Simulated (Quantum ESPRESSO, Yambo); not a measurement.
A series of runs on CdF2 (Fm-3m).

Symmetry: Fm-3m, No. 225, cubic system. Conventional cell: a = 5.388 Å, b = 5.388 Å, c = 5.388 Å, α = 90.00°, β = 90.00°, γ = 90.00°. Cd has 8 F at 2.33 Å nearest. Nearest to F lie 4 Cd at 2.33 Å. Farther neighbours and most contacts between anions are not listed.

```xyz
3
Lattice="0.0000 2.6940 2.6940 2.6940 0.0000 2.6940 2.6940 2.6940 0.0000" Properties=species:S:1:pos:R:3 pbc="T T T"
Cd    0.0000    0.0000    0.0000
F     1.3470    1.3470    1.3470
F     4.0410    4.0410    4.0410
```

The cell and positions come from the Crystallography Open Database and are kept as given unless a step says otherwise.

Gaps on the mesh. One mesh (4×4×4), Godby-Needs plasmon pole, 180 bands in every cell; hydrostatic strain per length. Fractional positions are the same in all cells. Program: Yambo 5.3.0.

```tsv
run	strain (%)	PBE gap (eV)	G0W0 gap (eV)
-2 %	-2	3.349	5.694
-1 %	-1	3.235	5.533
+0 %	0	3.124	5.387
+2 %	2	2.907	5.079
```

Q: Fit the last column against the strain by a parabola and predict the withheld run, +1 % (strain = 1). How good is the prediction?

A parabola y = a + b x + c x² by least squares on 4 rows; the slopes between neighbouring rows, -0.1607, -0.1466 and -0.1538 eV per %, rise and fall, which is numerical noise more than curvature, so slope and curvature are rough.

G0W0: 5.384 −0.1532 x +0.00060 x² eV, with an r.m.s. residual of 0.003 eV. It predicts 5.231 eV; the run gave 5.229 eV, a miss of −0.002 eV, 0 % of the range of the series. The prediction is good.

At zero strain the slopes are −110 (PBE) and −153 (G0W0) meV per %. A change of 1 % in length is 3 % in volume, so the volume deformation potential of this gap is -5.11 eV in G0W0.

Limits: not at the basis limit; d shell near the gap, gap tends to lie low; no spin-orbit coupling; coarse k mesh.

Measured cost of this study's runs, whether or not they are used above (PBE, CdF2, 3 atoms, cutoff 94 Ry), all on 8 MPI ranks of Arm Neoverse V2, shared host:

| program | run | k-mesh | bands | runs | wall time |
| --- | --- | --- | --- | --- | --- |
| Quantum ESPRESSO's pw.x | SCF | 6×6×6 | – | 5 | 4.9 to 9.3 s each |
| Quantum ESPRESSO's pw.x | states at fixed density | 4×4×4 | 180 | 5 | 11 to 15 s each |

Each time is that of one step. Some steps read the files of earlier runs, which need not all be listed here.

[Paths, hosts, dates, memory and timing lines, banners, echoed tables and standing remarks are left out of the program output.]

[Logs are printed without paths, hosts, clocks, repeated set-up lines and the standing remarks that a program may print on its own settings, such as how far it seeks lower states.]

[Runs of the session that timed out or met a known fault of the program may be left out.]

[Hosts, paths, dates, database ids (printed as entryN), source tags and the programs' standing remarks are cut or masked in the printed files.]

[This study's Quantum ESPRESSO runs used version 7.5.]
